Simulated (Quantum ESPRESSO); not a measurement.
# Ce3In: which magnetic order is lowest

A self-consistent run ends on one state, which hangs on the start. Several orders of Ce3In are started in Quantum ESPRESSO and their energies compared.

Main program and level: Quantum ESPRESSO 7.5; PBE with U = 6 eV on Ce f (atomic projectors); plane waves with SSSP 1.3 efficiency PBE potentials, no spin-orbit coupling.

This is a report of a sequence of runs, with most program output left out.

## Step 1: Starting point

The structure is cubic, space group Pm-3m (No. 221). Conventional cell: a = 4.900 Å, b = 4.900 Å, c = 4.900 Å, α = 90.00°, β = 90.00°, γ = 90.00°. Nearest to Ce lie 8 Ce at 3.47 Å and 4 In at 3.47 Å. Nearest to In lie 12 Ce at 3.47 Å. Farther neighbours are not listed.

The cell comes from Materials Project 2023-11-01, a database of computed structures, and need not be the stable phase.

## Step 2: Run 1, typed as ferro +++

The signs are those of the starting moments on the seeded atoms, the atoms that are given a moment.

pw.in reads:

```
&CONTROL
  calculation = 'scf'
  prefix = 'pwscf'
  outdir = './tmp'
  pseudo_dir = './pseudo'
  disk_io = 'nowf'
/
&SYSTEM
  ibrav = 0
  nat = 4
  ntyp = 2
  ecutwfc = 50
  ecutrho = 400
  nbnd = 35
  occupations = 'smearing'
  smearing = 'fd'
  degauss = 0.00999582
  nspin = 2
  starting_magnetization(1) = 0.0833
  starting_magnetization(2) = 0
/
&ELECTRONS
  conv_thr = 4d-07
  electron_maxstep = 150
  mixing_beta = 0.3
/
ATOMIC_SPECIES
Ce    140.1160 Ce.paw.z_12.atompaw.wentzcovitch.v1.2.upf
In    114.8180 In.pbe-dn-rrkjus_psl.0.2.2.UPF
CELL_PARAMETERS angstrom
   4.9003614067    0.0000000000    0.0000000000
   0.0000000000    4.9003614067    0.0000000000
   0.0000000000    0.0000000000    4.9003614067
ATOMIC_POSITIONS crystal
Ce      0.5000000000    0.5000000000    0.0000000000
Ce      0.5000000000    0.0000000000    0.5000000000
Ce      0.0000000000    0.5000000000    0.5000000000
In      0.0000000000    0.0000000000    0.0000000000
K_POINTS automatic
4 4 4 0 0 0
HUBBARD {atomic}
U Ce-4f 6.0000
```

The run is started by

```sh
$ OMP_NUM_THREADS=1 mpirun -n 2 pw.x -nk 2 -in pw.in > pw.out
```

Wall time 2.4 min (2 MPI ranks of Arm Neoverse V2, shared host); peak memory 1.2 GiB.

Spin moment in the atom's sphere by atom:

```
atom  spin moment in the atom's sphere (μB)
 Ce1                                   1.18
 Ce2                                   1.18
 Ce3                                   1.18
 In4                                  -0.01
```

Numbers from this step:

```yaml
smearing_term_ts: 0.2617 eV
magnetization: 3.92 μB
absolute_magnetization: 4.013 μB
final_state: ferromagnetic
```

Spin density in the ac plane at fractional y = 0.000, with atoms of Ce and In within 0.2 Å of it.

Values in e/Å³, 14 rows by 14 columns, each cell a mean:
```
0.0 0.0 0.0 0.0 0.0 0.0 0.0 0.0 0.0 0.0 0.0 0.0 0.0 0.0
0.0 0.0 0.0 0.0 0.0 0.0 0.0 0.0 0.0 0.0 0.0 0.0 0.0 0.0
0.0 0.0 0.0 0.0 0.0 0.0 0.0 0.0 0.0 0.0 0.0 0.0 0.0 0.0
0.0 0.0 0.0 0.0 0.0 0.0 0.0 0.0 0.0 0.0 0.0 0.0 0.0 0.0
0.0 0.0 0.0 0.0 0.0 0.0 0.0 0.0 0.0 0.0 0.0 0.0 0.0 0.0
0.0 0.0 0.0 0.0 0.0 0.0 0.3 0.5 0.1 0.0 0.0 0.0 0.0 0.0
0.0 0.0 0.0 0.0 0.0 0.2 1.0 1.3 0.5 0.0 0.0 0.0 0.0 0.0
0.0 0.0 0.0 0.0 0.0 0.1 0.7 1.0 0.3 0.0 0.0 0.0 0.0 0.0
0.0 0.0 0.0 0.0 0.0 0.0 0.1 0.2 0.0 0.0 0.0 0.0 0.0 0.0
0.0 0.0 0.0 0.0 0.0 0.0 0.0 0.0 0.0 0.0 0.0 0.0 0.0 0.0
0.0 0.0 0.0 0.0 0.0 0.0 0.0 0.0 0.0 0.0 0.0 0.0 0.0 0.0
0.0 0.0 0.0 0.0 0.0 0.0 0.0 0.0 0.0 0.0 0.0 0.0 0.0 0.0
0.0 0.0 0.0 0.0 0.0 0.0 0.0 0.0 0.0 0.0 0.0 0.0 0.0 0.0
0.0 0.0 0.0 0.0 0.0 0.0 0.0 0.0 0.0 0.0 0.0 0.0 0.0 0.0
```
Columns run along a (4.9 Å), rows up along c (4.9 Å). Atoms in or near the plane, at fractional coordinates: Ce at (0.50, 0.50), In at (0.00, 0.00).

Valence density in the ac plane at fractional y = 0.000, with atoms of Ce and In within 0.2 Å of it. It is the smooth field of the valence electrons, not physical close to the nuclei.

Ten steps, logarithmic in the rise over the least value, from '0' (0 e/Å³) to '9' (14 e/Å³), each cell a mean:
```
97420000001368
65310000001246
32100000000123
11001122210011
00002345431000
00013555542000
00014554552000
00013555542000
00012455531000
00001234321000
21100111100012
43210000000134
86310000001257
98420000001369
```
Columns run along a (4.9 Å), rows up along c (4.9 Å). Atoms in or near the plane, at fractional coordinates: Ce at (0.50, 0.50), In at (0.00, 0.00).

## Step 3: Run 2 (antiferro q=(0,1/2,1/2) +−+−+−)

This order needs a doubled cell of 8 atoms. The wavevector q is in fractions of the reciprocal vectors of the crystal's primitive cell, as the cells of these inputs are built from it; moments change sign between cells as cos(2π q·R).

pw.in reads:

```
&CONTROL
  calculation = 'scf'
  prefix = 'pwscf'
  outdir = './tmp'
  pseudo_dir = './pseudo'
  disk_io = 'nowf'
/
&SYSTEM
  ibrav = 0
  nat = 8
  ntyp = 3
  ecutwfc = 50
  ecutrho = 400
  nbnd = 62
  occupations = 'smearing'
  smearing = 'fd'
  degauss = 0.00999582
  nspin = 2
  starting_magnetization(1) = 0.0833
  starting_magnetization(2) = -0.0833
  starting_magnetization(3) = 0
/
&ELECTRONS
  conv_thr = 8d-07
  electron_maxstep = 150
  mixing_beta = 0.3
/
ATOMIC_SPECIES
Ce1   140.1160 Ce.paw.z_12.atompaw.wentzcovitch.v1.2.upf
Ce2   140.1160 Ce.paw.z_12.atompaw.wentzcovitch.v1.2.upf
In    114.8180 In.pbe-dn-rrkjus_psl.0.2.2.UPF
CELL_PARAMETERS angstrom
   4.9003614067    0.0000000000    0.0000000000
   0.0000000000    9.8007228134    0.0000000000
   0.0000000000    4.9003614067    4.9003614067
ATOMIC_POSITIONS crystal
Ce1     0.5000000000    0.2500000000    0.0000000000
Ce2     0.5000000000    0.7500000000    0.0000000000
Ce1     0.5000000000    0.7500000000    0.5000000000
Ce2     0.5000000000    0.2500000000    0.5000000000
Ce1     0.0000000000    0.0000000000    0.5000000000
Ce2     0.0000000000    0.5000000000    0.5000000000
In      0.0000000000    0.0000000000    0.0000000000
In      0.0000000000    0.5000000000    0.0000000000
K_POINTS automatic
4 2 4 0 0 0
HUBBARD {atomic}
U Ce1-4f 6.0000
U Ce2-4f 6.0000
```

Run time: 13 min. Hardware: 2 MPI ranks; peak memory 2.8 GiB.

Residual by cycle:

cycle, log10 residual and a bar from the least value:
```
        1        2.1 ##############################
        3        1.9 ##########################
        4        1.6 ########################
        6        1.0 ###############
        8        1.4 ####################
       10        1.1 #################
       11        1.0 ###############
       13        0.3 ######
       15        0.4 ########
       17        0.2 #####
       18       -0.2 
       20       -0.2
```

The run was cut off at its time limit.

After 20 cycles the residual stands at 0.63.

## Step 4: Run 3 (antiferro q=(0,0,1/2) +−+−−+)

The cell is doubled to 8 atoms to hold this order.

pw.in reads:

```
&CONTROL
  calculation = 'scf'
  prefix = 'pwscf'
  outdir = './tmp'
  pseudo_dir = './pseudo'
  disk_io = 'nowf'
/
&SYSTEM
  ibrav = 0
  nat = 8
  ntyp = 3
  ecutwfc = 50
  ecutrho = 400
  nbnd = 62
  occupations = 'smearing'
  smearing = 'fd'
  degauss = 0.00999582
  nspin = 2
  starting_magnetization(1) = 0.0833
  starting_magnetization(2) = -0.0833
  starting_magnetization(3) = 0
/
&ELECTRONS
  conv_thr = 8d-07
  electron_maxstep = 150
  mixing_beta = 0.3
/
ATOMIC_SPECIES
Ce1   140.1160 Ce.paw.z_12.atompaw.wentzcovitch.v1.2.upf
Ce2   140.1160 Ce.paw.z_12.atompaw.wentzcovitch.v1.2.upf
In    114.8180 In.pbe-dn-rrkjus_psl.0.2.2.UPF
CELL_PARAMETERS angstrom
   4.9003614067    0.0000000000    0.0000000000
   0.0000000000    4.9003614067    0.0000000000
   0.0000000000    0.0000000000    9.8007228134
ATOMIC_POSITIONS crystal
Ce1     0.5000000000    0.5000000000    0.0000000000
Ce2     0.5000000000    0.5000000000    0.5000000000
Ce1     0.5000000000    0.0000000000    0.2500000000
Ce2     0.5000000000    0.0000000000    0.7500000000
Ce2     0.0000000000    0.5000000000    0.2500000000
Ce1     0.0000000000    0.5000000000    0.7500000000
In      0.0000000000    0.0000000000    0.0000000000
In      0.0000000000    0.0000000000    0.5000000000
K_POINTS automatic
4 4 2 0 0 0
HUBBARD {atomic}
U Ce1-4f 6.0000
U Ce2-4f 6.0000
```

Run time: 14 min. Hardware: 2 MPI ranks; peak memory 2.7 GiB.

Residual by cycle:

cycle, log10 residual and a bar from the least value:
```
        1        2.5 ############
        3        3.3 ###########################
        6        1.9 
        8        2.8 ################
       11        3.5 ##############################
       13        3.3 ##########################
       16        3.3 ###########################
       18        3.2 ########################
       21        2.8 ################
       23        2.6 ##############
       26        2.2 #####
       28        3.4 #############################
```

The run was cut off at its time limit.

After 28 cycles the residual stands at 2730.

## Step 5: Run 4 (antiferro q=(0,0,1/2) +−+−+−)

The cell is doubled to 8 atoms to hold this order.

pw.in, as its differences from that of step 4:

```diff
@@ -40,4 +40,4 @@
 Ce2     0.5000000000    0.0000000000    0.7500000000
-Ce2     0.0000000000    0.5000000000    0.2500000000
-Ce1     0.0000000000    0.5000000000    0.7500000000
+Ce1     0.0000000000    0.5000000000    0.2500000000
+Ce2     0.0000000000    0.5000000000    0.7500000000
 In      0.0000000000    0.0000000000    0.0000000000
```

Run time: 17 min. Hardware: 2 MPI ranks; peak memory 2.7 GiB.

Residual by cycle:

cycle, log10 residual and a bar from the least value:
```
        1        2.0 ##############################
        4        1.4 #########################
        7        1.4 ########################
       10        1.3 ########################
       13        0.4 ##############
       16        0.2 #############
       19        0.6 #################
       22        0.4 ###############
       25       -0.2 #########
       28       -0.8 ###
       31        1.4 #########################
       34       -1.2
```

The run was cut off at its time limit.

After 34 cycles the residual stands at 0.071.

## Step 6: Run 5 (no spin polarisation)

pw.in reads:

```
&CONTROL
  calculation = 'scf'
  prefix = 'pwscf'
  outdir = './tmp'
  pseudo_dir = './pseudo'
  disk_io = 'nowf'
/
&SYSTEM
  ibrav = 0
  nat = 4
  ntyp = 2
  ecutwfc = 50
  ecutrho = 400
  nbnd = 33
  occupations = 'smearing'
  smearing = 'fd'
  degauss = 0.00999582
/
&ELECTRONS
  conv_thr = 4d-07
  electron_maxstep = 150
  mixing_beta = 0.3
/
ATOMIC_SPECIES
Ce    140.1160 Ce.paw.z_12.atompaw.wentzcovitch.v1.2.upf
In    114.8180 In.pbe-dn-rrkjus_psl.0.2.2.UPF
CELL_PARAMETERS angstrom
   4.9003614067    0.0000000000    0.0000000000
   0.0000000000    4.9003614067    0.0000000000
   0.0000000000    0.0000000000    4.9003614067
ATOMIC_POSITIONS crystal
Ce      0.5000000000    0.5000000000    0.0000000000
Ce      0.5000000000    0.0000000000    0.5000000000
Ce      0.0000000000    0.5000000000    0.5000000000
In      0.0000000000    0.0000000000    0.0000000000
K_POINTS automatic
4 4 4 0 0 0
HUBBARD {atomic}
U Ce-4f 6.0000
```

The job ended after 84 s (2 MPI ranks; peak memory 1.2 GiB; 2.8 min of CPU time).

Read from the output:

* smearing term TS: 0.7441 eV
* final state: non-magnetic (no spin polarisation)

## Step 7: Ranking

An order is kept where moments of 0.15 μB or more survive with the typed signs; meshes match where a doubled cell samples the same k points as the first cell.

Orders:

| start | final state | typed order kept | energy over the lowest (meV a seeded atom) | largest site moment (μB) | net moment (μB a cell of the first run) | mesh matched | CPU time (s) |
| --- | --- | --- | --- | --- | --- | --- | --- |
| ferro +++ | ferromagnetic | yes | 0 | 1.182 | 3.92 | yes | 285.2 |
| no spin polarisation | non-magnetic | - | 1704 | 0 | 0 | yes | 168.6 |

## Step 8: The lowest state again, with its states saved

pw.in, as its differences from that of step 6:

```diff
@@ -5,3 +5,3 @@
   pseudo_dir = './pseudo'
-  disk_io = 'nowf'
+  disk_io = 'low'
 /
@@ -9,2 +9,3 @@
   ibrav = 0
+  celldm(1) = 8
   nat = 4
@@ -13,3 +14,3 @@
   ecutrho = 400
-  nbnd = 33
+  nbnd = 39
   occupations = 'smearing'
@@ -17,2 +18,5 @@
   degauss = 0.00999582
+  nspin = 2
+  starting_magnetization(1) = 0.0833
+  starting_magnetization(2) = 0
 /
@@ -26,6 +30,6 @@
 In    114.8180 In.pbe-dn-rrkjus_psl.0.2.2.UPF
-CELL_PARAMETERS angstrom
-   4.9003614067    0.0000000000    0.0000000000
-   0.0000000000    4.9003614067    0.0000000000
-   0.0000000000    0.0000000000    4.9003614067
+CELL_PARAMETERS alat
+   1.1575426212936    0.0000000000000    0.0000000000000
+   0.0000000000000    1.1575426212936    0.0000000000000
+   0.0000000000000    0.0000000000000    1.1575426212936
 ATOMIC_POSITIONS crystal
```

The job ended after 2 min (2 MPI ranks; peak memory 1.2 GiB).

Numbers from this step:

- smearing term TS: 0.2616 eV
- magnetization: 3.92 μB
- absolute magnetization: 4.013 μB
- final state: ferromagnetic
- largest moment: 1.183 μB

## Step 9: Löwdin moments

projwfc.x projects the saved states on orthogonalised atomic orbitals of the pseudopotential files.

Wall time 5.5 s (2 MPI ranks); peak memory 1.1 GiB.

```csv
atom,moment in the sphere (μB),Löwdin moment (μB),Löwdin charge (e)
Ce1,1.183,1.312,12.070
Ce2,1.183,1.312,12.070
Ce3,1.183,1.312,12.070
In4,-0.010,-0.018,12.763
```

## Step 10: Occupations of the corrected shells in the lowest state

Occupations of the Hubbard shells:

```csv
block,type,shell,spin,electrons,occupation numbers
1,Ce,4f,up,1.032,0.005 0.005 0.006 0.006 0.006 0.009 0.995
1,Ce,4f,down,0.0296,0.003 0.004 0.004 0.004 0.004 0.005 0.006
2,Ce,4f,up,1.032,0.005 0.005 0.006 0.006 0.006 0.009 0.995
2,Ce,4f,down,0.0296,0.003 0.004 0.004 0.004 0.004 0.005 0.006
3,Ce,4f,up,1.032,0.005 0.005 0.006 0.006 0.006 0.009 0.995
3,Ce,4f,down,0.0296,0.003 0.004 0.004 0.004 0.004 0.005 0.006
```

## Step 11: Summary of results

```
state of the parallel start              : ferromagnetic (from ferro +++)
largest site moment                      : 1.18 μB
state without moments (under the same U) : 1704 meV a seeded atom higher
```

What this shows: Under a U the spinless run pays the Hubbard penalty of a partly filled shell, so its energy overstates what forming the moments gains. The largest moment reads 1.18 μB in the sphere and 1.31 μB by Löwdin projection; a site moment hangs on how space is shared out. No opposed start converged, so the orders are not ranked. Open 4f shells have many stationary orbital fillings, so the state need not be the lowest, and spin-only moments miss the orbital part. Energies are free energies at an electronic temperature of 1580 K, which lowers moments and differences where the moments are itinerant.

[Logs and program files are shortened in this print: banners, set-up blocks, solver, clock and traceback lines can be left out without a mark of their own.]

[Logs are printed without paths, hosts, clocks, repeated set-up lines and the standing remarks that a program may print on its own settings, such as how far it seeks lower states.]

[Hosts, paths, dates, database ids (printed as entryN), source tags and the programs' standing remarks are cut or masked in the printed files.]

[Where a cell is said to come from a database of computed structures, the database is the Materials Project.]
